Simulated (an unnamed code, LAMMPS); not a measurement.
## Liquid aqueous FeCl2 at 298 K (168 atoms) in motion

Aim: follow liquid aqueous FeCl2 at 298 K (168 atoms) for a short time with forces from DFT, then look at structure and electrons in the last frame.

Program: the unnamed code. Level of theory: Kohn-Sham DFT, RPBE, PAW (set soft_2), plane waves. Results are calculated unless marked as measured.

Measured values to set the calculation against. In situ Fe K-edge EXAFS of FeCl2 aqueous solutions, fitted with a FEFF6 model of the first Fe coordination shell; the same distance was found at all concentrations (1–4 mol/L) and temperatures (25–80 °C) (“Structure and Population of Complex Ionic Species in FeCl2 Aqueous Solution by X-ray Absorption Spectroscopy”, 2022, PMC8839570): nearest Fe–O distance 2.095 Å at 298 K; nearest Fe–Cl distance 2.33 Å at 298 K; number of O about Fe 5 at 298 K; number of Cl about Fe 1 at 298 K.

Most raw output is cut from this account.

**1. Set-up**

The cell holds 168 atoms: 55 O, 110 H, 1 Fe and 2 Cl. Cell: a = 11.886 Å, b = 11.886 Å, c = 11.886 Å, α = 90.0°, β = 90.0°, γ = 90.0°. 55 H2O, 1 Fe2+, 2 Cl- placed at random, at 1.1 g/cm³; overlaps pushed apart, then 10 ps at 398 K with divalent ions of Li, Roberts, Chakravorty and Merz (J. Chem. Theory Comput. 9, 2733 (2013)); Joung-Cheatham ions (J. Phys. Chem. B 112, 9020 (2008)); SPC/E water (Berendsen, Grigera and Straatsma, J. Phys. Chem. 91, 6269 (1987)). Snapshot after 20 ps at 298 K and fixed volume.

Before any run, some limits are plain. The network of contacts between molecules at the start is that of the classical potential that made the cell. The functional has no dispersion term, which matters for the binding between molecules or layers. The density was typed from a rule of thumb and may lie off the real one at this temperature. Without a Hubbard term or exact exchange, open shells on Fe are likely too delocalised. Sampling is at Γ alone, for a cell whose shortest periodic width is 12 Å.

**2. Making the structure**

A classical potential supplies the starting structure, since it reaches far longer times than DFT.

This step: classical MD, divalent ions of Li, Roberts, Chakravorty and Merz (J. Chem. Theory Comput. 9, 2733 (2013)); Joung-Cheatham ions (J. Phys. Chem. B 112, 9020 (2008)); SPC/E water (Berendsen, Grigera and Straatsma, J. Phys. Chem. 91, 6269 (1987)) (LAMMPS 22 Jul 2025 - Update 4).

The input, in.lmp:

```
# liquid aqueous FeCl2
units real
atom_style full
boundary p p p
bond_style harmonic
angle_style harmonic
dihedral_style opls
improper_style harmonic
special_bonds lj 0 0 0.5 coul 0 0 0.75
read_data data.lmp
neigh_modify delay 0 every 1 check yes one 4000
comm_modify cutoff 12.0
timestep 0.5
thermo_style custom step time temp pe press density
thermo_modify norm yes
# push overlapping molecules apart
pair_style soft 2.6
pair_coeff * * 0.0
variable a equal ramp(1,60)
fix ad all adapt 1 pair soft a * * v_a
velocity all create 398 711784 mom yes dist gaussian
fix lim all nve/limit 0.03
fix lan all langevin 398 398 50 711785 zero yes
thermo 1000
run 3000 post no
unfix ad
pair_style lj/cut/coul/long 9.0
pair_modify mix arithmetic tail yes
pair_coeff 1 1 0.1553 3.1660   # O
pair_coeff 2 2 0.0000 1.0000   # H
pair_coeff 3 3 0.0095 2.4126   # Fe
pair_coeff 4 4 0.0128 4.8305   # Cl
kspace_style pppm 1.0e-4
thermo 100
# [... 17 lines left out ...]
compute msd all msd com yes
thermo 5000
fix md all nvt temp 298 298 100
run 20000 post no
print "== T298: mean square displacement over the hold $(c_msd[4]:%.2f) A^2"
unfix md
uncompute msd
write_dump all custom T298.dump id type xs ys zs modify sort id
```

Command:

```bash
$ lmp -in in.lmp -log none -nocite
```

The input also reads data.lmp (atoms, bonds and types; not printed here).

**3. Single point at the start**

The forces at the start show how far the geometry lies from a minimum of this functional.

The input, input.yaml:

```yaml
crystal:
  lattice:
    - [11.8865, 0.0, 0.0]
    - [0.0, 11.8865, 0.0]
    - [0.0, 0.0, 11.8865]
  atoms:
    - { symbol: O, position: [0.93317, 0.61613, 0.7137] }
    - { symbol: H, position: [0.95758, 0.69107, 0.74312] }
    - { symbol: H, position: [0.86131, 0.59338, 0.75106] }
    - { symbol: O, position: [0.24308, 0.85069, 0.42111] }
    - { symbol: H, position: [0.2258, 0.83097, 0.50105] }
    - { symbol: H, position: [0.23964, 0.78126, 0.37372] }
    - { symbol: O, position: [0.47327, 0.16558, 0.2637] }
    - { symbol: H, position: [0.4915, 0.20885, 0.33351] }
    - { symbol: H, position: [0.4044, 0.19795, 0.22783] }
    - { symbol: O, position: [0.91358, 0.2927, 0.87126] }
    - { symbol: H, position: [0.97124, 0.35294, 0.86012] }
    - { symbol: H, position: [0.95067, 0.2173, 0.86724] }
    - { symbol: O, position: [0.42673, 0.08385, 0.84705] }
    - { symbol: H, position: [0.42651, 0.16757, 0.83878] }
    - { symbol: H, position: [0.41589, 0.0482, 0.77162] }
    - { symbol: O, position: [0.6371, 0.07062, 0.93603] }
    - { symbol: H, position: [0.68418, 0.02061, 0.88745] }
    - { symbol: H, position: [0.55602, 0.0613, 0.91561] }
    - { symbol: O, position: [0.30933, 0.31491, 0.18322] }
    - { symbol: H, position: [0.36359, 0.35807, 0.13557] }
    - { symbol: H, position: [0.25041, 0.3671, 0.21292] }
    - { symbol: O, position: [0.69572, 0.3077, 0.81211] }
    - { symbol: H, position: [0.65307, 0.23575, 0.82112] }
    - { symbol: H, position: [0.77204, 0.29958, 0.84657] }
    - { symbol: O, position: [0.95185, 0.06396, 0.10662] }
    - { symbol: H, position: [0.87983, 0.02506, 0.12604] }
    - { symbol: H, position: [0.95223, 0.083, 0.02467] }
    - { symbol: O, position: [0.64855, 0.99914, 0.63015] }
    - { symbol: H, position: [0.67169, 0.9447, 0.68997] }
    - { symbol: H, position: [0.71692, 0.03587, 0.59769] }
    - { symbol: O, position: [0.65879, 0.81272, 0.39474] }
    - { symbol: H, position: [0.73838, 0.82944, 0.41626] }
    [... 130 atom lines left out ...]
    - { symbol: O, position: [0.28927, 0.42586, 0.52956] }
    - { symbol: H, position: [0.33363, 0.45365, 0.46369] }
    - { symbol: H, position: [0.33214, 0.44055, 0.60044] }
    - { symbol: Fe, position: [0.07819, 0.06035, 0.23226], spin: 4.0 }
    - { symbol: Cl, position: [0.07673, 0.05133, 0.88373] }
    - { symbol: Cl, position: [0.15743, 0.66682, 0.18844] }
magnetization:
  spin_polarized: true
kpoints:
  mp_grid: { grid: [1, 1, 1] }
hamiltonian:
  xc: rpbe
scf:
  occupations: { method: fermi_dirac, width: 0.05 }
  lower_state_search: "off"
output:
  forces: true
```

Command:

```bash
$ dft run input.yaml --threads 8 --pin off --max-ram 15872MiB --backend cpu --events-out ev --progress --plain --runs-dir out
```

Run time: 35 s. Hardware: 8 threads of Arm Neoverse V2, shared host; peak memory 3.6 GiB; 4.5 min of CPU time.

Read from the output:

* free energy: -39740.5796 eV
* free energy per atom: -236.5511 eV/atom
* SCF cycles: 26
* r.m.s. force component: 0.5614 eV/Å
* longest force: 1.958 eV/Å
* Fermi energy: 2.254 eV
* total moment: 4.034 μB
* absolute moment: 4.098 μB

The r.m.s. force component of 0.56 eV/Å sets the starting point.

Neighbours are counted within 1.21 Å (H-O), 2.58 Å (O-Fe).

Length of the force by element and coordination:

```tsv
element	coordination	atoms	mean length of the force (eV/Å)	spread	least	most
Cl	all	2	0.508	0.0352	0.473	0.543
Fe	all	1	1.17	0	1.17	1.17
H	all	110	0.991	0.309	0.277	1.62
O	all	55	0.747	0.375	0.131	1.96
O	2	49	0.660	0.264	0.131	1.18
O	3	6	1.46	0.385	0.74	1.96
```

**4. Dynamics at 298 K**

Without a thermostat the total energy must stay constant, which tests forces and time step. The time step is 0.5 fs, short enough for the stretching of bonds to hydrogen.

Edit input.yaml of step 3 so:

```diff
@@ -18 +18,8 @@
   forces: true
+md:
+  timestep: 0.5
+  n_steps: 120
+  ensemble: nve
+  temperature: 298
+  initial_velocities: maxwell_boltzmann
+  seed: 1394
```

It took 43 min on 8 threads; peak memory 3.7 GiB; 5.6 h of CPU time.

The program notes that it switched symmetry off.

Rows from the run:

```tsv
time (fs)	T (K)	potential (meV/atom)	conserved (meV/atom)
0.0	298	0.0	0.00
4.0	314	-2.0	-0.01
8.0	285	1.7	0.07
12.0	293	0.7	0.12
16.0	324	-3.3	0.06
20.0	321	-3.0	0.04
24.0	338	-5.2	0.02
28.0	299	0.0	0.08
32.0	315	-2.1	0.04
36.0	309	-1.3	0.03
40.0	312	-1.7	0.08
44.0	358	-7.6	0.06
48.0	337	-5.0	0.07
52.0	348	-6.4	0.03
56.0	328	-3.8	0.05
60.0	324	-3.4	0.04
```

Mean square displacement from the first frame to the last: O 0.099 Å², H 0.17 Å², Fe 0.045 Å², Cl 0.11 Å².

Table of mean square displacement by time lag:

```tsv
time lag (fs)	Cl (Å²)	Fe (Å²)	H (Å²)	O (Å²)
0.5	9.5e-6	5.3e-6	2.1e-4	1.2e-5
2.5	2.4e-4	1.3e-4	0.00477	2.9e-4
4.0	6.0e-4	3.4e-4	0.0110	7.3e-4
6.5	0.00154	9.0e-4	0.0235	0.00186
9.0	0.00291	0.00173	0.0382	0.00345
11.5	0.00471	0.00285	0.0563	0.00552
12.5	0.00555	0.00338	0.0640	0.00647
15.0	0.00792	0.00489	0.0824	0.00913
17.5	0.0107	0.00663	0.0982	0.0122
18.5	0.0119	0.00739	0.104	0.0135
21.0	0.0152	0.00947	0.121	0.0170
23.5	0.0189	0.0118	0.136	0.0209
26.0	0.0230	0.0143	0.149	0.0250
27.5	0.0256	0.0158	0.155	0.0276
30.0	0.0303	0.0186	0.161	0.0321
```

The drift taken off is the plain mean over atoms, not the centre of mass, so with hydrogen in the cell the heavy atoms' values at short lags are too large.

Over the second half of 60 fs the temperature averages 327 K with swings of 20 K r.m.s. The conserved energy stays within 0.24 meV/atom, peak to peak. From first frame to last H has the largest mean square displacement, 0.17 Å² at the end; the farthest move is 1.36 Å. The run spans 0.06 ps, too short for its means to be equilibrium values.

**5. Distances and neighbours late in the run**

The g(r) is a mean over the second half; what follows it is taken at the last frame.

Bonds before and after, by the cutoffs listed below:

```tsv
pair	bonds before	bonds after	mean before (Å)	mean after (Å)	spread before (Å)	spread after (Å)
H-O	110	110	1.000	0.984	0.000	0.029
O-Fe	6	6	2.047	2.247	0.075	0.135
```

Density 1.10 g/cm³, 9.997 Å³ an atom.

Mean of 14 frames. g(r), total and by pair (bins of 0.2 Å):

```tsv
r (Å)	total	H-H	H-O	H-Cl	H-Fe	O-O	O-Cl
0.90	3.83	0.00	8.90	0.00	0.00	0.00	0.00
1.10	1.54	0.00	3.60	0.00	0.00	0.00	0.00
1.30	0.00	0.00	0.00	0.00	0.00	0.00	0.00
1.50	0.83	1.75	0.19	0.00	0.00	0.00	0.00
1.70	0.82	0.76	1.15	0.00	0.00	0.00	0.00
1.90	0.61	0.26	1.15	0.33	0.00	0.00	0.00
2.10	0.59	0.80	0.38	3.56	0.00	0.00	0.00
2.30	0.66	1.28	0.10	2.40	0.15	0.00	0.00
2.50	0.65	1.22	0.10	1.11	0.41	0.52	0.00
2.70	0.80	0.84	0.34	0.30	4.06	2.41	0.00
2.90	0.94	0.74	0.81	0.20	2.77	2.19	1.14
3.10	1.00	0.67	1.43	0.38	1.65	0.52	4.06
3.30	1.15	0.84	1.61	0.59	0.00	0.67	2.16
3.50	1.14	1.09	1.23	1.73	0.00	1.00	1.54
3.70	1.08	1.15	1.08	1.40	0.12	1.01	0.00
3.90	1.09	1.19	1.07	0.74	0.31	0.98	0.48
4.10	1.08	1.17	1.06	0.79	0.49	0.93	0.28
4.30	1.02	1.02	0.99	1.46	0.70	1.08	1.30
4.50	1.01	1.03	0.91	0.94	2.15	1.25	1.49
4.70	1.00	0.99	0.98	0.94	1.81	1.09	0.47
4.90	0.99	1.02	0.92	1.22	0.81	1.09	1.29
5.10	1.02	0.97	1.08	0.88	1.16	0.99	1.17
5.30	0.97	0.95	1.03	1.11	0.73	0.85	0.99
5.50	0.96	0.95	0.94	1.09	0.82	1.02	2.34
5.70	0.95	0.97	1.00	0.83	1.02	0.70	1.05
```

Bonds by pair of elements; cutoffs follow the first minimum of g(r), held within bounds set by covalent radii, and pairs that aren't listed don't count as bonded:

```tsv
pair A-B	cutoff (Å)	bonds	mean length (Å)	spread (Å)	shortest (Å)	B about A	A about B
H-O	1.21	110	0.984	0.029	0.924	1	2
O-Fe	2.63	6	2.25	0.135	2.03	0.109	6
```

How many atoms have how many bonded neighbours:

```tsv
element	mean	0	1	2	3	6
Cl	0	2	0	0	0	0
Fe	6	0	0	0	0	1
H	1	0	110	0	0	0
O	2.11	0	0	49	6	0
```

Bond angles (no mean is given where the spread exceeds 20°):

```tsv
angle	count	mean (°)	spread (°)
H-O-H	55	108	3.4
O-Fe-O	15	-	-
Fe-O-H	12	119	10.8
```

Hydrogen bonds between water molecules (O–O under 3.5 Å, H–O···O angle under 30°):

```tsv
hydrogen bonds to other water	molecules
0	1
1	3
2	8
3	15
4	24
5	4
```

First shells of the ions:

```tsv
ion	count	shell	mean number
Cl	2	H within 2.9 A	6.5
```

Bond length by coordination (bonds to H left out):

```tsv
element	coordination	atoms	mean bond length (Å)
O	3	6	2.25
```

By these cutoffs all Fe atoms have 6, all H atoms have 1 and 89 % of O atoms have 2 bonded neighbours. The H-O-H angle averages 108° with a spread of 3°. The 55 water molecules hold 3.27 hydrogen bonds each to other water on average, with a mean O–O distance of 2.82 Å. Ion shells in this frame: Cl 6.5 (H within 2.9 Å).

(Continued in part 2 of 2.)

[Logs are printed without paths, hosts, clocks, repeated set-up lines and the standing remarks that a program may print on its own settings, such as how far it seeks lower states.]

[Hosts, paths, dates, database ids (printed as entryN), source tags and the programs' standing remarks are cut or masked in the printed files.]
